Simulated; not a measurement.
Two G0W0 runs on SiO2 (Ima2).

```
Si O
1.0
    -5.10850    3.97895    2.47825
     5.10850   -3.97895    2.47825
     5.10850    3.97895   -2.47825
Si O
4 8
Direct
  0.85660 0.60183 0.45843
  0.14340 0.39817 0.54157
  0.85660 0.89817 0.75477
  0.14340 0.10183 0.24523
  0.87536 0.76410 0.26992
  0.49418 0.60544 0.73008
  0.87536 0.10544 0.61126
  0.49418 0.26410 0.38874
  0.96610 0.79157 0.67453
  0.11704 0.29157 0.32547
  0.09431 0.59431 0.50000
  0.09431 0.09431 0.00000
```

The cell and positions come from the Crystallography Open Database and are kept as given unless a step says otherwise.

The first (start r2SCAN, 4×4×4 mesh, 678 empty bands, screening to 130 eV, hard PAW files; 1 × NVIDIA GB200 (shared by 2 runs) with 16 threads of Arm Neoverse V2, shared host) gave, on its mesh: starting gap 6.47 eV, G0W0 gap 9.17 eV, RPA ε∞ (mean) 1.88, 1.8 min.

Question: The second changes empty bands from 678 to 1392 and screening cutoff (eV) from 130.0 to 210.0. What does it give?

It gave: starting gap 6.47 eV, G0W0 gap 9.39 eV, RPA ε∞ (mean) 1.88, 4.4 min. The G0W0 gap moves by +0.22 eV, +0.00 eV from the start and +0.22 eV from the correction. Σc changes by −0.28 eV at the valence top and −0.05 eV at the conduction bottom, and Σx − Vxc between them by +0.00 eV.

Limits: not at the basis limit.

[Paths, hosts, dates, memory and timing lines, banners, echoed tables and standing remarks are left out of the program output.]

[Logs are printed without paths, hosts, clocks, repeated set-up lines and the standing remarks that a program may print on its own settings, such as how far it seeks lower states.]

[Runs of the session that timed out or met a known fault of the program may be left out.]

[Cells called generated may have been cut or substituted from an entry of the Crystallography Open Database or the Materials Project.]

[Hosts, paths, dates, database ids (printed as entryN), source tags and the programs' standing remarks are cut or masked in the printed files.]
